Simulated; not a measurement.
**The AlAs/GaAs superlattice along [001]: levels across the interface**

How do the two sides of the AlAs/GaAs superlattice along [001] line up?

Method: DFT, LDA, plane-wave PAW, default files, scalar-relativistic.

### 1. Set-up

The cell holds 16 atoms: 4 Al, 8 As and 4 Ga. Its edges and angles: a = 4.003 Å, b = 4.003 Å, c = 22.268 Å, α = 90.0°, β = 90.0°, γ = 90.0°. It derives from AlAs and GaAs. How the cell was made: superlattice; lower half AlAs; upper half GaAs; 8 atomic planes a side; in-plane lattice 5.6608 Å as the cubic edge. The structure's axis is c.

### 2. Layer-resolved bands, DOS and potential

The main run: states along the in-plane path, weighed by the side they lie on, with the projected DOS and the planar potential.

input.yaml reads:

```yaml
crystal:
  lattice:
    - [4.0027900669, 0.0, 0.0]
    - [0.0, 4.0027900669, 0.0]
    - [0.0, 0.0, 22.267585732]
  atoms:
    - { symbol: Al, position: [0.0, 0.0, -0.0004810363] }
    - { symbol: As, position: [0.5, 0.0, 0.0622639821] }
    - { symbol: Al, position: [0.5, 0.5, 0.125044708] }
    - { symbol: As, position: [0.0, 0.5, 0.1878292955] }
    - { symbol: Al, position: [0.0, 0.0, 0.2506135877] }
    - { symbol: As, position: [0.5, 0.0, 0.3133920901] }
    - { symbol: Al, position: [0.5, 0.5, 0.376135444] }
    - { symbol: As, position: [0.0, 0.5, 0.438684633] }
    - { symbol: Ga, position: [0.0, 0.0, 0.501160595] }
    - { symbol: As, position: [0.5, 0.0, 0.5634078211] }
    - { symbol: Ga, position: [0.5, 0.5, 0.6256064033] }
    - { symbol: As, position: [0.0, 0.5, 0.6878309605] }
    - { symbol: Ga, position: [0.0, 0.0, 0.7500561613] }
    - { symbol: As, position: [0.5, 0.0, 0.8122549562] }
    - { symbol: Ga, position: [0.5, 0.5, 0.8745013058] }
    - { symbol: As, position: [0.0, 0.5, 0.936973846] }
kpoints:
  mp_grid: { grid: [6, 6, 2] }
scf:
  occupations: { method: fermi_dirac, width: 0.02 }
  n_extra_bands: 19
hamiltonian:
  xc: lda
  pseudopotentials: { kind: paw }
output:
  forces: true
  stress: true
  write_potential: true
  volumetric_format: []
  dos:
    projected: true
    de: 0.05
    e_range: [-30, 12]
    nscf_kmesh: { grid: [10, 10, 2] }
    method: { smearing: { sigma: 0.1, scheme: gaussian } }
  eigenstates:
    kpoints:
      - [0.5, 0.5, 0.0]
      - [0.46428571, 0.46428571, 0.0]
      - [0.42857143, 0.42857143, 0.0]
      - [0.39285714, 0.39285714, 0.0]
      - [0.35714286, 0.35714286, 0.0]
      - [0.32142857, 0.32142857, 0.0]
      # [... 26 more points ...]
      - [0.5, 0.4, 0.0]
      - [0.5, 0.45, 0.0]
    e_range: [-8.0, 6.0]
    unfold:
      supercell_matrix: [[1, 0, 0], [0, 1, 0], [0, 0, 1]]
      layers: { axis: 3, edges: [0.12775, 0.31033, 0.62791, 0.81033] }
```

The run is started by

```bash
> dft run input.yaml --threads 2 --pin off --max-ram 8192MiB --backend cpu --events-out ev --progress --plain --runs-dir out
```

Numbers of over 12 decimals in the logs are rounded to 6 here.

Output:

```text
Warning: the atoms were moved onto the symmetric positions of the space group found under crystal.symmetry.tolerance 1.0e-5 (fractional; no operation is sought that the atoms, as they stand in a round, miss by more than twice it, and no atom is moved by as much as it), and the run uses the moved positions. Before a round's move an operation carried an atom to 1.10e-4 Å from where it should land, the largest such dist [...]
scf.n_extra_bands = 19 over 92 filled bands (N_el = 184.0): the run solves 111 bands
Engine: dft, x86_64-unknown-linux-gnu
Pseudopotentials: kind: paw
Pseudopotential: Al, paw, valence charge 3, recommended cutoff 420 eV (normal), Al.paw
Pseudopotential: As, paw, valence charge 15, recommended cutoff 420 eV (normal), As.paw
Pseudopotential: Ga, paw, valence charge 13, recommended cutoff 420 eV (normal), Ga.paw
Functional definition: SPW92
  exchange = slater_x
  correlation = pw_c
Crystal: 16 atoms, lattice volume = 356.779 Å³
Basis set: ecut = 420 eV, 6987 PW (Γ)
Bands: 111, of which v1, the nominal top of the filled ones, is band 92 counted from 1 (91 counted from 0)
Symmetry: 8 space group operations
Space group: P-4m2 (ITA 115), of the structure as read, at distance tolerance 7.1e-5 Å
k-points: 20 of 72
Non-local potential: Al, projectors of the file, l = 0: 2, l = 1: 2, l = 2: 1
Non-local potential: As, projectors of the file, l = 0: 2, l = 1: 2, l = 2: 3, l = 3: 1
Non-local potential: Ga, projectors of the file, l = 0: 2, l = 1: 2, l = 2: 3, l = 3: 1
PAW form: soft (Blöchl's): semilocal exchange-correlation on the pseudo side does not see the compensation charge
PAW frozen core: Al, regenerated for the run's functional, and the local potential with it (the file was generated under x = pbe(κ = 0.804, μ = 0.219515), c = pbe(β = 0.066725))
PAW frozen core: As, regenerated for the run's functional, and the local potential with it (the file was generated under x = pbe(κ = 0.804, μ = 0.219515), c = pbe(β = 0.066725))
PAW frozen core: Ga, regenerated for the run's functional, and the local potential with it (the file was generated under x = pbe(κ = 0.804, μ = 0.219515), c = pbe(β = 0.066725))
PAW one-centre angular grid: Al, 110 points (default); XC on 64 Gauss nodes
PAW one-centre angular grid: As, 590 points (default); XC on 64 Gauss nodes
PAW one-centre angular grid: Ga, 590 points (default); XC on 64 Gauss nodes
Initial density: superposition of atomic densities (neutral atoms: chi_scale 0, normalization atom), corrected by the library's trained network
Initial wavefunctions: pseudopotential atomic-orbital guess
Functional: x = slater, c = lda
SCF iter   1: F=—  HF=-55075.091861 eV  |F-HF|=—  |Δ(HF+E_count)|=         —  Δρ=4.52e-3  dr2=4.48e-2  ethr=1.77e-3  ⟨swp⟩=6.2  Hψ=8234  notcnv=0  defer=37
preconditioner: auto → Resta (q_TF=auto, 2.443 Å⁻¹)  ε∞=3.6  [insulator: Δε(μ)=0.973 eV  Ē_g=12.499 eV  σ=0.020 eV  W_gap=1.00  n_scr=96 (ndim 8)  ℏωp=20.0 eV  f_vac=0.034  D(μ)=0.00/eV (n_scr^D=0)  ε∞_Penn≈3.6]
SCF iter   2: F=—  HF=-55075.073906 eV  |F-HF|=—  |Δ(HF+E_count)|=   1.80e-2  Δρ=2.57e-3  dr2=1.28e-2  ethr=2.43e-5  ⟨swp⟩=3.1  Hψ=4536  notcnv=0  defer=235
SCF iter   3: F=—  HF=-55075.072607 eV  |F-HF|=—  |Δ(HF+E_count)|=   1.30e-3  Δρ=5.14e-4  dr2=1.94e-3  ethr=6.93e-6  ⟨swp⟩=2.0  Hψ=2957  notcnv=0  defer=235
SCF iter   4: F=—  HF=-55075.072310 eV  |F-HF|=—  |Δ(HF+E_count)|=   2.97e-4  Δρ=1.80e-4  dr2=4.01e-4  ethr=1.06e-6  ⟨swp⟩=2.0  Hψ=3868  notcnv=0  defer=235
SCF iter   5: F=—  HF=-55075.072272 eV  |F-HF|=—  |Δ(HF+E_count)|=   3.80e-5  Δρ=7.00e-5  dr2=2.64e-5  ethr=2.18e-7  ⟨swp⟩=2.0  Hψ=2951  notcnv=0  defer=235
SCF iter   6: F=—  HF=-55075.072356 eV  |F-HF|=—  |Δ(HF+E_count)|=   8.39e-5  Δρ=3.68e-5  dr2=1.43e-5  ethr=1.44e-8  ⟨swp⟩=2.0  Hψ=3972  notcnv=0  defer=235
SCF iter   7: F=—  HF=-55075.072354 eV  |F-HF|=—  |Δ(HF+E_count)|=   2.31e-6  Δρ=1.15e-5  dr2=4.42e-7  ethr=7.77e-9  ⟨swp⟩=2.0  Hψ=3023  notcnv=0  defer=235
SCF iter   8: F=-55075.072354 eV  HF=-55075.072354 eV  |F-HF|=9.12e-8  |Δ(HF+E_count)|=   4.64e-8  Δρ=3.69e-6  dr2=5.07e-8  ethr=5.43e-11  ⟨swp⟩=14.2  Hψ=18007  notcnv=0
SCF 1 converged in 8 iterations: F = -55075.072354 eV  dr2 = 5.07e-8
  greatest PAW one-centre occupation: 0.999 electrons in one spin orbital (limit 2), on the As atom at site 11 (counted from 0), in its partial waves of l = 2
NSCF: frozen V_eff on 42 k-points
NSCF: frozen V_eff on 34 k-points
SCF converged after 8 iterations
Free energy (F): -55075.072354 eV
Harris-Foulkes:  -55075.072354 eV  (|F-HF|=9.12e-8)
Internal energy: -55075.072354 eV  (E = F + TS)
E sigma→0 (E₀):  -55075.072354 eV
Fermi energy:    7.743728 eV
--- Per-component energies (eV) ---
  E_band       = -2381.418149
  E_kinetic    = 1393.456842
  E_local      = -33299.820430  (includes V_loc(G=0)·N_el)
  E_nonlocal   = -3570.373432
  E_hartree    = 16974.190884
  E_xc         = -1066.841547
  E_vxc        = -991.806245  (∫ρ·V_xc dr)
  E_paw        = -23457.042074  (= ΣΔE_a)
  E_vpaw       = 138.761136  (= ΣTr[D̂ρ^β])
  E_aug_tail   = -0.000440  (compensation charges beyond the density's cutoff)
  E_ewald      = -12072.380783
  E_core_change = 23.738626  (= ΣΔE_core)
  E_smearing   = -0.000000  (= −TS)
  E_closure    = -0.000000  (closes the sum)
  Σ components = -55075.072354   (vs F -55075.072354, Δ=0.00e0)
--- Forces (eV/Å), atoms counted from 1 ---
  atom   1  Al     0.00000000     0.00000000    -0.00094041
  atom   2  As     0.00000000     0.00000000     0.00059235
  atom   3  Al     0.00000000     0.00000000     0.00055880
  atom   4  As     0.00000000     0.00000000     0.00000000
  atom   5  Al     0.00000000     0.00000000    -0.00055880
  atom   6  As     0.00000000     0.00000000    -0.00059235
  atom   7  Al    -0.00000000     0.00000000     0.00094041
  atom   8  As    -0.00000000     0.00000000     0.00153068
  atom   9  Ga     0.00000000     0.00000000    -0.00004282
  atom  10  As     0.00000000     0.00000000    -0.00052970
  atom  11  Ga    -0.00000000     0.00000000    -0.00033644
  atom  12  As    -0.00000000     0.00000000     0.00000000
  atom  13  Ga     0.00000000     0.00000000     0.00033644
  atom  14  As     0.00000000     0.00000000     0.00052970
  atom  15  Ga    -0.00000000     0.00000000     0.00004282
  atom  16  As    -0.00000000     0.00000000    -0.00153068
  max |Σ_I F_I| component: 1.30e-18 eV/Å
--- Stress (GPa, compression-positive) ---
       -0.769376       0.000000       0.000000
        0.000000      -0.769376       0.000000
        0.000000       0.000000       0.002776
  P = ⅓ Tr σ = -0.5120 GPa (-5.120 kbar)
--- Band table (eV; the first three rows and the last of 20) ---
  k-point 0: bands = [... 88 lower, 6.5615, 7.2012, 7.2012, 7.2451, 8.2384, 8.3833, 8.5951, 8.7162, ... 15 higher]
  k-point 1: bands = [... 88 lower, 6.8413, 6.8413, 7.1256, 7.1256, 8.3342, 8.6058, 8.6664, 8.8685, ... 15 higher]
  k-point 2: bands = [... 88 lower, 6.5713, 6.7955, 6.8597, 7.1006, 8.7913, 9.1079, 9.1480, 9.2100, ... 15 higher]
  k-point 19: bands = [... 88 lower, 4.5974, 4.6090, 4.6191, 4.6367, 8.6472, 8.7070, 8.9767, 9.0087, ... 15 higher]
```

Elapsed: 4.2 min, on 2 threads of Intel Xeon at 2.80GHz (Skylake/Cascade Lake), shared host; peak memory 1.4 GiB.

This step gave:

| Quantity | Value |
| --- | --- |
| free energy | -55075.0724 eV |
| Fermi energy | 7.744 eV |
| symmetry operations | 8 |
| pressure | -0.5120 GPa |
| gap on the k-mesh | 0.9933 eV |
| zero of energy | valence-band maximum |
| share of occupied states in no projected shell | 0.0033 of the occupied states in the window |

A(k,E), total over k along the path and E. Zero: valence-band maximum.

Ten even steps from '0' (0.2 eV⁻¹) to '9' (13.4 eV⁻¹), each cell a mean:
```
00321232575433334651000002554215100
12124325566344443210000001212421431
42224563245643334322111223343220024
44432201102544344323443443134545544
22332110000143333454332001200034322
22110000000013342100001221000000222
00000000000000100000000000000000000
00000000000000110000000000000000000
00000000012343333332100000000000000
00000001333234444344544332000000000
00000034334531112224468899742000000
00014752221136664544543322566630000
44586234335565556342111234453368744
99854311244642223522222100138533589
65322345564000000131100111111465566
01234333310122122003121000000001210
00000122012100000210201000000000000
00002221210000000012021122211000000
33443322111122122211323322233444433
21112111110000000011122233332211112
23432211110000000011112222222234432
21000000000000000000000000000000012
```
Columns: k along the path (Å⁻¹) from 0 to 2.68; rows upwards: E (eV) from -7.20 to 4.11.

A(k,E), AlAs middle over k along the path and E. Zero: valence-band maximum.

Ten even steps from '0' (0.01 eV⁻¹) to '9' (2.42 eV⁻¹), each cell a mean:
```
00321234686534345651100113754215100
13234326667445553210001101322410431
42223562134643334432112344454220024
44433301102344344223554332124534444
22332110000223332232211000100145222
33211000000023332100000110000000333
00000000000000100000000000000000000
00000000000000100000000000000000000
00000000001232222211000000000000000
00000000233235554444433221000000000
00000034434642212224578899631000000
00013752232236774544543322666630000
45686334335576666342111244463369754
99854311344632123523222100138634589
55322345564000100141200111111365565
11244334310122222013121000000001211
00000222012100000220202000000000000
00013322320000000013121233332110000
56785443222222222222555644567899865
43210000000000000000012232211001234
00000000000000000000000000000000000
00000000000000000000000000000000000
```
Columns: k along the path (Å⁻¹) from 0 to 2.68; rows upwards: E (eV) from -7.20 to 4.11.

A(k,E), GaAs middle over k along the path and E. Zero: valence-band maximum.

Values in eV⁻¹, 12 rows by 16 columns, each cell a mean:
```
0.31 0.67 0.73 0.94 1.37 0.90 0.96 1.08 0.80 0.15 0.11 0.21 0.78 0.76 0.81 0.32
1.11 0.86 1.04 0.79 1.18 1.32 0.83 0.88 0.47 0.38 0.47 0.62 0.87 0.92 0.56 1.09
0.66 0.68 0.32 0.15 0.08 0.80 1.18 1.08 0.94 0.88 0.67 0.48 0.27 0.40 0.86 0.66
0.16 0.08 0.04 0.03 0.04 0.10 0.37 0.18 0.08 0.08 0.13 0.15 0.04 0.03 0.05 0.16
0.03 0.03 0.03 0.07 0.43 0.83 0.92 0.89 0.72 0.38 0.13 0.09 0.05 0.03 0.03 0.03
0.04 0.05 0.27 0.89 0.86 0.75 0.64 0.60 0.75 1.24 1.63 1.59 0.79 0.17 0.05 0.04
0.45 1.02 1.26 0.84 0.71 0.97 1.38 1.23 0.95 0.73 0.59 0.77 1.19 1.28 0.95 0.44
2.11 1.22 0.74 0.70 1.16 0.95 0.59 0.77 0.74 0.44 0.39 0.37 0.80 1.26 1.45 2.12
0.40 0.69 0.73 0.80 0.42 0.34 0.34 0.35 0.40 0.42 0.20 0.06 0.07 0.18 0.49 0.38
0.05 0.07 0.28 0.41 0.32 0.15 0.15 0.15 0.30 0.36 0.28 0.18 0.14 0.08 0.05 0.05
0.12 0.47 0.66 0.46 0.38 0.31 0.26 0.30 0.41 0.60 0.72 0.83 0.90 0.87 0.31 0.12
1.31 0.97 0.55 0.36 0.26 0.24 0.23 0.24 0.27 0.40 0.63 0.66 0.60 0.67 1.20 1.32
```
Columns: k along the path (Å⁻¹) from 0 to 2.68; rows upwards: E (eV) from -7.20 to 4.11.

Peaks of A(k,E) at the labelled points: for each region the eleven nearest the zero at most, each over 6 % of that point's highest, less those above the energy where the solved bands run out; weight and spread sum the levels within three half widths or 0.3 eV, so near peaks share levels. Peaks of the spectral function, the first 40 of 81 rows:

```csv
point,weight on,E (eV),A (1/eV),weight near the peak,rms spread of levels (eV)
M,total,-5.56,7.983,4,0.094
M,total,-3.5,8.191,4,0.138
M,total,-3,20.45,10,0.118
M,total,-2.5,14.05,4,0.004
M,total,1.24,6.562,2,0.015
M,total,1.84,7.027,2,0
M,total,2.44,11.6,4,0.043
M,total,3.04,12.98,4,0.011
M,AlAs middle,-5.56,2.573,1.446,0.092
M,AlAs middle,-3.5,1.661,0.698,0.134
M,AlAs middle,-2.94,3.698,1.705,0.112
M,AlAs middle,-2.5,2.733,0.784,0.003
M,AlAs middle,1.24,1.697,0.529,0.015
M,AlAs middle,1.84,1.121,0.312,0
M,AlAs middle,2.44,1.972,0.657,0.039
M,AlAs middle,3.04,2.495,0.767,0.011
M,GaAs middle,-3.5,1.336,0.776,0.134
M,GaAs middle,-3.2,2.408,1.957,0.121
M,GaAs middle,-3,3.921,1.957,0.121
M,GaAs middle,-2.5,2.377,0.671,0.003
M,GaAs middle,1.26,0.738,0.216,0.014
M,GaAs middle,1.84,1.392,0.404,0
M,GaAs middle,2.46,2.39,0.786,0.034
M,GaAs middle,3.02,2.346,0.72,0.011
Γ,total,-2.6,8.467,6,0.121
Γ,total,-2.36,14.14,6,0.121
Γ,total,-1.68,17.15,6,0.042
Γ,total,-0.72,12.09,4,0.032
Γ,total,-0.02,9.62,3,0.021
Γ,total,1.14,5.486,3,0.146
Γ,total,1.38,6.006,3,0.138
Γ,total,1.44,5.955,3,0.158
Γ,total,1.74,5.194,4,0.212
Γ,total,1.98,7.777,3,0.12
Γ,total,2.3,7.148,2,0.026
Γ,AlAs middle,-2.36,3.026,1.109,0.103
Γ,AlAs middle,-1.68,3.386,1.178,0.04
Γ,AlAs middle,-0.74,2.747,0.872,0.023
Γ,AlAs middle,-0.02,1.02,0.303,0.022
Γ,AlAs middle,1.14,1.464,0.574,0.1
```

The DOS has structure finer than the step of the table below, so its rows give means over 1 eV, whole bins alone (the curve runs from -16.7 to 3.92 eV). Peaks (eV: height): total -14.7: 147; As 4p -5.5: 6.02, -3.5: 6.49, -2.4: 8.86, -1.6: 8.90; As 4s -10.6: 9.05, 2.5: 1.47; Ga 4p -3.5: 1.85, -2.4: 2.13, -2.1: 1.98, 2.5: 2.18; Al 3p -10.6: 1.81, -2.4: 2.09, 2.5: 2.56, 3.0: 2.22.

The DOS by E, zero at the valence-band maximum; means over each step; 7 of 8 lines; values in states/eV/cell:

```
E (eV)  total    As 4p    As 4s    Ga 4p    Al 3p    Ga 4s    Al 3s
   -16      0        0        0        0        0        0        0
   -15   39.3    0.132    0.246   0.0413  0.00593   0.0101  0.00172
   -14  0.683  0.00138   1.1e-4   1.0e-4   2.2e-5   1.1e-5        0
   -13  0.103  0.00141   0.0573  0.00467  0.00175   0.0328  0.00377
   -12   2.69   0.0836     1.47    0.255    0.189    0.387    0.263
   -11   9.07    0.218     5.65    0.887     1.10    0.560    0.479
   -10   4.14   0.0333     2.87    0.550    0.459   0.0760   0.0515
    -9      0        0        0        0        0        0        0
    -8      0        0        0        0        0        0        0
    -7  0.869    0.377   0.0198   0.0271  0.00642    0.428  0.00416
    -6   6.83     3.17    0.321    0.368    0.226     2.00    0.696
    -5   5.27     2.75    0.392    0.150    0.319    0.368     1.26
    -4   4.25     2.41    0.255    0.567    0.529    0.201    0.254
    -3   9.58     5.75    0.238     1.57     1.43    0.238    0.278
    -2   12.3     8.12    0.150     1.81     1.77    0.161    0.178
    -1   7.88     5.80   0.0499     1.05    0.790   0.0519   0.0521
     0   1.02    0.829  0.00335    0.115   0.0481  0.00260  0.00405
     1  0.478   0.0445   0.0915   0.0738    0.145   0.0602   0.0210
     2   6.67     1.35    0.861     1.13     1.24    0.949    0.476
     3   9.98     2.30     1.01     1.50     1.85    0.890     1.21
```

Sums over each group's atoms; a table of it gives point samples, which can step over narrow peaks. The DOS of the group by E, zero at the valence-band maximum; 7 of 16 lines; values in states/eV:

```csv
E (eV),other atoms: As 4p,other atoms: As 4s,other atoms: Ga 4p,other atoms: Al 3p,AlAs middle: As 4p,GaAs middle: As 4p,other atoms: Ga 4s
-16,0,0,0,0,0,0,0
-15,0.0425,0.189,0.0292,0.00383,0,0.0119,0.00641
-14,0,0,0,0,0,0,0
-13,7.0e-6,3.9e-4,1.8e-5,1.3e-5,0,0,2.3e-4
-12,0.0630,1.13,0.191,0.132,0.00504,0.0160,0.311
-11,0.180,4.11,0.665,0.783,0.0266,0.0344,0.499
-10,0.00174,0.410,0.110,0.0367,1.2e-4,2.1e-4,0.00307
-9,0,0,0,0,0,0,0
-8,0,0,0,0,0,0,0
-7,0.0161,1.9e-4,1.2e-4,5.1e-5,7.2e-6,0.00617,0.0196
-6,1.90,0.221,0.276,0.153,0.0503,0.243,1.37
-5,1.73,0.313,0.113,0.211,0.381,0.147,0.271
-4,1.02,0.201,0.163,0.155,0.189,0.147,0.159
-3,3.84,0.147,1.09,0.942,0.636,0.634,0.172
-2,5.98,0.0708,1.40,1.33,1.06,0.936,0.0861
-1,5.04,0.0405,0.889,0.660,0.876,0.802,0.0414
0,0.419,0.00110,0.0491,0.0203,0.0268,0.118,0.00112
1,0.00514,0.0189,0.00691,0.0234,1.8e-4,3.0e-4,0.0142
2,0.972,0.678,0.860,0.879,0.0973,0.228,0.785
3,1.97,0.861,1.15,1.59,0.262,0.361,0.698
```

Simulated valence spectra by photon energy, shown to 13 eV, since a deeper line would dwarf them at some energies; the 100 % can be that line's tail at the edge; this run's widths, added to any smearing of the DOS itself: Gaussian 0.45 eV, Lorentzian 0.1 eV plus 0.03 an eV of depth. Table of intensity by binding energy, zero at the valence-band maximum; values in % of the maximum within 13 eV:

```
binding energy (eV)  21.2 eV  40.8 eV  100 eV  1486.7 eV  5950 eV
               -1.0     1.09     1.64    1.64       1.25    0.568
               -0.5     2.04     2.54    2.00       1.96    0.921
                0.0     11.4     10.6    4.74       8.63     4.16
                0.5     37.0     33.2    12.1       27.0     13.1
                1.0     75.3     69.2    23.7       54.7     27.0
                1.5     97.7     93.4    31.8       72.1     36.0
                2.0     99.1     98.2    33.9       74.2     37.5
                2.5     92.9     95.8    33.8       71.9     37.4
                3.0     70.9     75.6    27.8       57.2     30.6
                3.5     61.8     67.4    25.6       51.3     28.1
                4.0     29.1     35.3    15.5       28.2     17.1
                4.5     21.2     30.1    14.6       24.7     16.3
                5.0     32.7     48.4    21.6       37.1     23.8
                5.5     47.0     70.4    29.9       52.2     32.8
                6.0     32.5     47.8    23.5       44.1     32.3
                6.5     26.5     38.9    21.0       40.4     31.6
                7.0     6.28     11.3    9.30       11.0     7.92
                7.5     1.98     5.81    7.54       5.05     3.11
                8.0     1.16     5.34    8.20       4.56     2.70
                8.5    0.860     5.91    9.61       5.20     3.22
                9.0    0.772     7.53    12.0       7.07     4.90
                9.5    0.995     12.2    17.3       13.0     10.7
               10.0     2.80     35.0    39.1       44.0     42.5
               10.5     6.04     75.4    74.1       96.5     96.8
               11.0     4.98     70.4    71.1       85.8     83.9
               11.5        -     50.7    59.0       56.9     51.6
               12.0        -     39.3    57.7       39.4     30.7
               12.5        -     35.5    69.0       29.3     15.4
```

[end of part 1 of 3]

[Logs are printed without paths, hosts, clocks, repeated set-up lines and the standing remarks that a program may print on its own settings, such as how far it seeks lower states.]

[Hosts, paths, dates, database ids (printed as entryN), source tags and the programs' standing remarks are cut or masked in the printed files.]

[Maps of the electrostatic potential energy from the program leave out the sawtooth potential of an applied field or a dipole correction, so their vacuum need not be flat; work functions include it.]
